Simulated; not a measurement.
BaWO4 (I4_1/a), computed twice by G0W0.

```
Ba W O
1.0
    -2.83337    2.83337    6.36927
     2.83337   -2.83337    6.36927
     2.83337    2.83337   -6.36927
Ba W O
2 2 8
Direct
  0.25000 0.75000 0.50000
  0.50000 0.50000 0.00000
  0.75000 0.25000 0.50000
  0.00000 0.00000 0.00000
  0.15214 0.04689 0.35624
  0.69065 0.79590 0.64376
  0.05935 0.45410 0.85624
  0.54590 0.40214 0.60525
  0.20410 0.84786 0.89475
  0.95311 0.30935 0.10525
  0.79689 0.94065 0.39475
  0.59786 0.20311 0.14376
```

The cell and positions are those that the Materials Project relaxed with its own functionals (PBE, PBE+U or r2SCAN), kept fixed. Spin-orbit coupling is left out unless a run names it. PAW set soft_2, made with PBE.

The first (start r2SCAN, 4×4×4 mesh, 1029 empty bands, screening to 170 eV; 1 × NVIDIA H100 80GB HBM3 (shared by 6 runs) with 3 threads of AMD EPYC 7R13 (Zen 3), shared host) gave, on its mesh: starting gap 5.16 eV, G0W0 gap 7.09 eV, RPA ε∞ (mean) 3.04, 4.6 min.

The second gave: starting gap 5.16 eV, G0W0 gap 7.09 eV, RPA ε∞ (mean) 3.04, 7.1 min.

Q: What was changed in the input? Choose among start, files, mesh, bands and cutoff, frequency model or another key.

Changed: frequency model from contour deformation to plasmon pole. The starting gap stayed, which rules out the functional and points to the GW step. Other changes could give like numbers; this is the one that was made.

Limits: not at the basis limit; no spin-orbit coupling.

[Paths, hosts, dates, memory and timing lines, banners, echoed tables and standing remarks are left out of the program output.]

[Logs are printed without paths, hosts, clocks, repeated set-up lines and the standing remarks that a program may print on its own settings, such as how far it seeks lower states.]

[Runs of the session that timed out or met a known fault of the program may be left out.]

[Cells called generated may have been cut or substituted from an entry of the Crystallography Open Database or the Materials Project.]

[Hosts, paths, dates, database ids (printed as entryN), source tags and the programs' standing remarks are cut or masked in the printed files.]
